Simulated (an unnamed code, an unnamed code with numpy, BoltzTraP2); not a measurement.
# Band extrema and thermoelectric coefficients of Selenium, part 2 of 2

How do electrons and holes move in Selenium? Find the band edges, their curvature and the transport coefficients against doping.

unnamed code; DFT PBE, scalar-relativistic, plane waves, PAW.

So far. Step 4 (Bands over the whole zone): On this path the gap is indirect, 1.00 eV, with the valence top at L and the conduction bottom between Γ and A. The least direct gap is 1.22 eV. Step 7 (Effective masses): The refined gap is 0.995 eV, 25 meV under the value on the ground-state mesh, which misses an extremum.

## Step 8: Boltzmann transport at constant relaxation time

Boltzmann transport with one relaxation time: doping only moves the chemical potential, and τ drops out of the Seebeck and Hall coefficients.

This step: DFT PBE, scalar-relativistic, plane waves, PAW (unnamed code with numpy post-processing).

This step gave:

```
hole density-of-states mass at 300 K     : 2.51 m_e, all valleys
electron density-of-states mass at 300 K : 1.09 m_e, all valleys; rough where light
gap used                                 : 0.9948 eV
```

Rigid bands, constant relaxation time; rows that the mesh does not resolve are left out; y agrees with x. Transport, by row, the first 40 of 48 rows:

```tsv
T (K)	doping (cm^-3, + holes)	mu - E_VBM (eV)	S x (uV/K)	S z (uV/K)	sigma/tau x (1/(Ω m s))	sigma/tau z (1/(Ω m s))	kappa_e/tau x (W/(m K s))	kappa_e/tau z (W/(m K s))	S² sigma/tau x (W/(m K² s))	S² sigma/tau z (W/(m K² s))	R_H, B along z (cm³/C)	Lorenz number (1e-8 V²/K²)	conductivity mass (m_e)	minority/majority carriers	mean S with tau ~ 1/DOS (uV/K)
300	-1.00e21	1.228	-55.8	-55.1	3.82e19	3.82e19	2.83e14	2.83e14	1.19e11	1.16e11	-0.00383	2.47	0.738	2.30e-22	-7.3
300	-3.00e20	1.115	-90.5	-96.3	1.32e19	1.27e19	8.96e13	8.51e13	1.08e11	1.18e11	-0.0203	2.25	0.648	6.30e-20	-48.9
300	-1.00e20	1.05	-151.6	-165.3	4.66e18	4.14e18	2.91e13	2.56e13	1.07e11	1.13e11	-0.0691	2.07	0.628	2.30e-18	-108.7
300	-3.00e19	1.003	-240.4	-261.3	1.43e18	1.18e18	8.39e12	6.97e12	8.29e10	8.04e10	-0.237	1.96	0.627	4.70e-17	-196.8
300	-1.00e19	0.9701	-330.5	-354.6	4.82e17	3.82e17	2.75e12	2.23e12	5.26e10	4.80e10	-0.713	1.91	0.628	5.00e-16	-286.4
300	-3.00e18	0.9374	-432.7	-458	1.45e17	1.13e17	8.19e11	6.58e11	2.71e10	2.38e10	-2.38	1.9	0.629	5.90e-15	-388.3
300	-1.00e18	0.9085	-526.9	-552.6	4.83e16	3.76e16	2.73e11	2.18e11	1.34e10	1.15e10	-7.13	1.9	0.63	5.40e-14	-482.4
300	-1.00e17	0.8487	-725.1	-751	4.84e15	3.75e15	2.72e10	2.18e10	2.54e9	2.12e9	-71.3	1.89	0.63	5.50e-12	-680.6
300	1.00e17	0.1785	807.8	792.1	4.65e15	1.31e16	2.41e10	6.09e10	3.03e9	8.21e9	14.2	1.62	0.378	5.50e-12	765.6
300	1.00e18	0.1188	609.4	593.8	4.65e16	1.31e17	2.41e11	6.09e11	1.73e10	4.61e10	1.42	1.62	0.378	5.50e-14	567.2
300	3.00e18	0.0903	514.8	499.2	1.40e17	3.92e17	7.24e11	1.83e12	3.70e10	9.78e10	0.474	1.63	0.378	6.00e-15	472.8
300	1.00e19	0.0585	411.4	395.8	4.66e17	1.30e18	2.42e12	6.11e12	7.88e10	2.04e11	0.142	1.63	0.378	5.30e-16	369.7
300	3.00e19	0.0282	317.8	302.2	1.40e18	3.89e18	7.35e12	1.85e13	1.41e11	3.55e11	0.0478	1.65	0.379	5.50e-17	276.8
300	1.00e20	-0.0094	217.5	202	4.68e18	1.27e19	2.53e13	6.31e13	2.22e11	5.18e11	0.0147	1.72	0.383	3.80e-18	178.9
300	3.00e20	-0.0566	132.7	118	1.42e19	3.58e19	8.15e13	1.98e14	2.49e11	4.99e11	0.00514	1.88	0.395	2.10e-19	97.7
300	1.00e21	-0.1487	58.2	52.3	4.50e19	9.79e19	2.84e14	6.45e14	1.52e11	2.68e11	0.00132	2.15	0.45	1.80e-21	32.8
600	-1.00e21	1.204	-113.7	-117.3	3.62e19	3.63e19	5.29e14	5.41e14	4.68e11	5.00e11	-0.00396	2.45	0.778	2.10e-11	-31.3
600	-3.00e20	1.086	-170.8	-177.5	1.22e19	1.19e19	1.69e14	1.65e14	3.57e11	3.76e11	-0.018	2.3	0.696	6.80e-10	-98.3
600	-1.00e20	1.006	-247	-257.7	4.28e18	4.03e18	5.61e13	5.29e13	2.61e11	2.67e11	-0.06	2.19	0.672	9.50e-9	-178.4
600	-3.00e19	0.9351	-343.6	-356.7	1.31e18	1.20e18	1.67e13	1.55e13	1.54e11	1.53e11	-0.207	2.13	0.664	1.30e-7	-276.3
600	-1.00e19	0.8755	-436.2	-450	4.38e17	4.00e17	5.55e12	5.11e12	8.33e10	8.10e10	-0.627	2.12	0.663	1.20e-6	-369.3
600	-3.00e18	0.8123	-539.1	-553.3	1.32e17	1.20e17	1.67e12	1.54e12	3.83e10	3.67e10	-2.1	2.12	0.662	1.40e-5	-472.4
600	-1.00e18	0.7553	-633.3	-647.2	4.39e16	4.00e16	5.69e11	5.45e11	1.76e10	1.67e10	-6.3	2.2	0.662	1.20e-4	-566.7
600	-1.00e17	0.6367	-805.3	-776.9	4.50e15	4.18e15	2.00e11	4.00e11	2.92e9	2.52e9	-60.6	10.1	0.649	0.012	-745.4
600	1.00e17	0.408	856.3	857.2	4.65e15	1.14e16	1.81e11	2.28e11	3.41e9	8.40e9	12.5	4.74	0.413	0.012	809.8
600	1.00e18	0.2895	682.7	668.6	4.54e16	1.12e17	4.26e11	1.01e12	2.12e10	5.03e10	1.37	1.53	0.416	1.20e-4	641.5
600	3.00e18	0.2325	588.3	574.1	1.36e17	3.37e17	1.24e12	2.99e12	4.71e10	1.11e11	0.456	1.5	0.416	1.40e-5	547.1
600	1.00e19	0.1698	484.6	470.5	4.54e17	1.12e18	4.13e12	9.96e12	1.07e11	2.48e11	0.137	1.5	0.416	1.20e-6	443.6
600	3.00e19	0.1116	390.2	376.3	1.36e18	3.35e18	1.24e13	2.99e13	2.07e11	4.75e11	0.0456	1.5	0.418	1.30e-7	349.5
600	1.00e20	0.0444	287.5	274.1	4.52e18	1.10e19	4.18e13	1.01e14	3.74e11	8.26e11	0.0136	1.53	0.422	1.10e-8	247.6
600	3.00e20	-0.0264	195.6	184	1.34e19	3.16e19	1.28e14	3.06e14	5.13e11	1.07e12	0.0044	1.6	0.434	9.10e-10	158.4
600	1.00e21	-0.1363	102	97.3	4.16e19	9.16e19	4.39e14	1.02e15	4.33e11	8.67e11	9.65e-4	1.81	0.483	3.30e-11	75.8
900	-1.00e21	1.166	-163.5	-167.4	3.32e19	3.37e19	6.63e14	6.51e14	8.89e11	9.43e11	-0.0041	2.19	0.844	1.40e-7	-65.9
900	-3.00e20	1.035	-237.7	-244.2	1.10e19	1.09e19	2.21e14	2.15e14	6.21e11	6.49e11	-0.0165	2.22	0.771	2.60e-6	-144.6
900	-1.00e20	0.9357	-321	-329.3	3.80e18	3.70e18	7.60e13	7.33e13	3.92e11	4.02e11	-0.0532	2.21	0.748	2.80e-5	-230.7
900	-3.00e19	0.8369	-419.8	-428.3	1.16e18	1.12e18	2.38e13	2.40e13	2.04e11	2.05e11	-0.182	2.32	0.739	3.30e-4	-330.7
900	-1.00e19	0.7502	-508.5	-510.8	3.89e17	3.77e17	1.04e13	1.37e13	1.01e11	9.84e10	-0.545	3.32	0.733	0.003	-420.4
900	-3.00e18	0.6586	-562.4	-503.6	1.24e17	1.26e17	1.10e13	2.16e13	3.93e10	3.18e10	-1.65	13	-	0.032	-481.3
900	-1.00e18	0.5878	-419.7	-172.8	5.88e16	7.11e16	1.93e13	3.53e13	1.04e10	2.12e9	-2.84	43.5	-	0.2	-368.8
900	-1.00e17	0.532	-22.7	294	4.50e16	7.30e16	2.45e13	3.43e13	23300000	6.31e9	-1.96	56.8	-	0.84	-21.1
```

Mean of the diagonal. The Seebeck coefficient by p-type doping:

```tsv
p-type doping (cm^-3)	300 K (μV/K)	600 K (μV/K)	900 K (μV/K)
1.0e17	803	857	196
1.0e18	604	678	507
3.0e18	510	584	586
1.0e19	406	480	517
3.0e19	313	386	426
1.0e20	212	283	323
3.0e20	128	192	230
1.0e21	56.2	100	133
```

The density of states has structure finer than the step of the table below, so its rows give means over 0.2 eV, whole bins alone (the curve runs from -1.5 to 2.48 eV). Peaks (eV: height): -1.44: 3.79, -0.90: 3.34, 1.80: 5.79.

Table of density of states by energy, zero at the valence-band maximum; means over each step:

energy (eV), density of states (states/eV/cell) and a bar:
```
     -1.4       3.07 #####################
     -1.2       2.28 ################
     -1.0       2.95 ####################
     -0.8       2.66 ##################
     -0.6       1.70 ############
     -0.4       1.08 #######
     -0.2       0.86 ######
      0.0       0.22 ##
      0.2       0.00 
      0.4       0.00 
      0.6       0.00 
      0.8       0.00 
      1.0       0.09 #
      1.2       0.61 ####
      1.4       2.40 #################
      1.6       3.35 #######################
      1.8       4.33 ##############################
      2.0       2.76 ###################
      2.2       2.97 #####################
```

The hot, lightly doped rows show conduction by both carriers. Its onset is set by the gap, which a semilocal level does not get right.

Settings: bands on 18×18×12 points, 2234 star functions (5 a point), sums on 90×90×70; no shift of the gap.

The thermal density-of-states mass of electrons, 1.1 mₑ, differs from 0.82 mₑ from the curvature and the valley count: further valleys within a few kT add their states.

## Step 9: BoltzTraP2

A public code on the same bands checks the own sums.

This step: DFT PBE, scalar-relativistic, plane waves, PAW; rigid bands, constant relaxation time (BoltzTraP2 26.3.1).

Started as:

```sh
$ btp2 -vv -n 2 interpolate -m 5 -e -0.2 -E 0.2 boltztrap.boltztrap
$ btp2 -vv -n 2 integrate interpolation.bt2 300:1000:300
```

Elapsed: 2.8 s, on 2 threads of AMD EPYC 9R45, shared host; peak memory 0.74 GiB.

Resolved: 1.6 or more steps of the interpolation mesh to the thermal or Fermi wavevector, and some 400 points in the thermal shell; interpolated between the rows of .condtens and .halltens to the stated doping; y agrees with x. Transport, by row:

```tsv
T (K)	doping (cm^-3, + holes)	mu - E_VBM (eV)	S x (uV/K)	S z (uV/K)	sigma/tau x (1/(Ω m s))	sigma/tau z (1/(Ω m s))	kappa_e/tau x (W/(m K s))	kappa_e/tau z (W/(m K s))	R_H xyz, B along z (cm³/C)	resolved by the mesh
300	-1.00e21	1.229	-56.2	-68.2	3.74e19	3.85e19	2.90e14	2.69e14	-0.00387	yes
300	-3.00e20	1.115	-90.5	-90.2	1.30e19	1.36e19	9.15e13	8.00e13	-0.0202	no
300	-1.00e20	1.05	-151.5	-173.2	4.72e18	4.13e18	2.86e13	2.57e13	-0.0684	no
300	-3.00e19	1.004	-241	-260.2	1.45e18	1.19e18	8.41e12	7.66e12	-0.233	no
300	-1.00e19	0.971	-330.7	-350.2	4.89e17	3.94e17	2.77e12	2.49e12	-0.699	no
300	-1.00e18	0.9093	-526.8	-546.7	4.91e16	3.91e16	2.75e11	2.45e11	-6.99	no
300	1.00e18	0.119	609.2	594.6	4.67e16	1.30e17	2.42e11	6.03e11	1.4	no
300	1.00e19	0.0586	411.4	396.7	4.68e17	1.29e18	2.44e12	6.06e12	0.141	no
300	3.00e19	0.0283	317.7	303	1.41e18	3.86e18	7.38e12	1.83e13	0.0473	no
300	1.00e20	-0.0095	217.4	202.7	4.72e18	1.26e19	2.54e13	6.24e13	0.0145	no
300	3.00e20	-0.0566	132.2	117.9	1.42e19	3.57e19	8.24e13	1.98e14	0.00512	no
300	1.00e21	-0.1484	57	52.4	4.53e19	9.79e19	2.82e14	6.40e14	0.00131	no
600	-1.00e21	1.204	-113.9	-117.9	3.60e19	3.63e19	5.29e14	5.39e14	-0.00398	yes
600	-3.00e20	1.086	-170.8	-175.4	1.22e19	1.21e19	1.69e14	1.66e14	-0.018	yes
600	-1.00e20	1.007	-246.8	-257.2	4.28e18	4.08e18	5.61e13	5.26e13	-0.0598	yes
600	-3.00e19	0.9354	-343.4	-356.2	1.31e18	1.22e18	1.67e13	1.55e13	-0.206	yes
600	-1.00e19	0.8759	-435.9	-449.5	4.40e17	4.06e17	5.55e12	5.12e12	-0.623	yes
600	-1.00e18	0.7557	-633.1	-646.6	4.41e16	4.06e16	5.65e11	5.40e11	-6.26	yes
600	1.00e18	0.2896	682.4	669.1	4.56e16	1.12e17	4.23e11	9.99e11	1.37	yes
600	1.00e19	0.1699	484.3	471	4.55e17	1.12e18	4.12e12	9.92e12	0.137	yes
600	3.00e19	0.1117	389.9	376.7	1.36e18	3.34e18	1.24e13	2.98e13	0.0455	yes
600	1.00e20	0.0445	287.1	274.5	4.54e18	1.10e19	4.18e13	1.00e14	0.0136	yes
600	3.00e20	-0.0263	195.3	184.4	1.34e19	3.15e19	1.28e14	3.05e14	0.0044	yes
600	1.00e21	-0.1361	101.5	97.6	4.17e19	9.14e19	4.39e14	1.02e15	9.61e-4	no
900	-1.00e21	1.166	-163.7	-167.1	3.32e19	3.37e19	6.63e14	6.54e14	-0.0041	yes
900	-3.00e20	1.035	-237.7	-243.2	1.10e19	1.09e19	2.21e14	2.16e14	-0.0165	yes
900	-1.00e20	0.9359	-321	-328.4	3.80e18	3.73e18	7.60e13	7.36e13	-0.0531	yes
900	-3.00e19	0.837	-419.8	-427.4	1.16e18	1.13e18	2.38e13	2.41e13	-0.182	yes
900	-1.00e19	0.7504	-508.4	-510	3.90e17	3.80e17	1.04e13	1.37e13	-0.543	yes
900	-1.00e18	0.5883	-418.5	-176.6	5.91e16	7.17e16	1.93e13	3.52e13	-2.82	yes
900	1.00e18	0.4623	466.3	585.7	6.26e16	1.33e17	1.80e13	2.01e13	0.135	yes
900	1.00e19	0.3002	518.6	512.7	4.26e17	9.91e17	7.79e12	1.51e13	0.114	yes
900	3.00e19	0.214	428.1	420.1	1.27e18	2.95e18	1.66e13	3.86e13	0.0387	yes
900	1.00e20	0.1166	325.3	317.5	4.20e18	9.72e18	5.30e13	1.27e14	0.0114	yes
900	3.00e20	0.0195	231.9	225.5	1.24e19	2.82e19	1.60e14	3.81e14	0.00361	yes
900	1.00e21	-0.1147	133.4	131.3	3.84e19	8.49e19	5.47e14	1.27e15	7.94e-4	yes
```

Where its mesh resolves the carriers it lies within 5 µV/K of the own sums, in the mean over directions.

## Step 10: Results

```yaml
gap: 0.995 eV, indirect
valence_band_maximum: L
conduction_band_minimum: Γ–A at 0.91
electron_masses_m: 0.4, 0.4, 0.873
electron_valleys: 2
hole_masses_m: 0.118, 2.73, 8.68
hole_valleys: 3
seebeck_coefficient_at_300_k_n_type_1e19_cm_minus3_x_y_z: -330, -330, -355 µV/K
seebeck_coefficient_at_300_k_p_type_1e19_cm_minus3_x_y_z: 411, 411, 396 µV/K
```

What this shows: Selenium has an indirect gap of 0.99 eV at this level, from L to Γ–A at 0.91, with conductivity masses of 0.49 mₑ (from the curvature) for electrons and 0.34 mₑ for holes. The thermal electron mass at 300 K is 0.63 mₑ, far from the curvature value, so the band is not a simple parabola over kT or further valleys take part. The conduction valley is anisotropic: its heaviest mass is 2.2 times its lightest. A second conduction valley lies only 0.019 eV higher, about kT at 300 K or less and within the error of the functional, so it shares the electrons and the place of the minimum is not settled. At 1e20 cm⁻³ and 300 K the power factor over τ is larger for holes, by a factor of 2.9; equal relaxation times are assumed, which favours heavy bands. At low doping and high temperature, carriers excited across this gap cut the Seebeck coefficient and raise the Lorenz number. BoltzTraP2 and the finer own interpolation differ by 0 µV/K in the median over 24 shared points, 5 at most. Between 1e17 and 1e18 cm⁻³ the Seebeck coefficient of holes falls by 198 µV/K, the (k/e) ln 10 = 198 µV/K a decade of a non-degenerate gas. The order of the valleys is fragile: by their volume potentials in PBE the H valley drops below the Γ–A at 0.91 valley at a volume change of about +0.3 %. Semilocal functionals usually give gaps that are too small, and light masses that are too light along with them. Spin–orbit coupling is left out, which can shift and split bands of the heavier elements. The cell is held at the given size, where this functional leaves a pressure of 1.3 GPa; gaps, masses and elastic constants belong to that cell.

[Launcher and loader lines and one remark on files are left out of these logs.]

[Logs are printed without paths, hosts, clocks, repeated set-up lines and the standing remarks that a program may print on its own settings, such as how far it seeks lower states.]

[Hosts, paths, dates, database ids (printed as entryN), source tags and the programs' standing remarks are cut or masked in the printed files.]
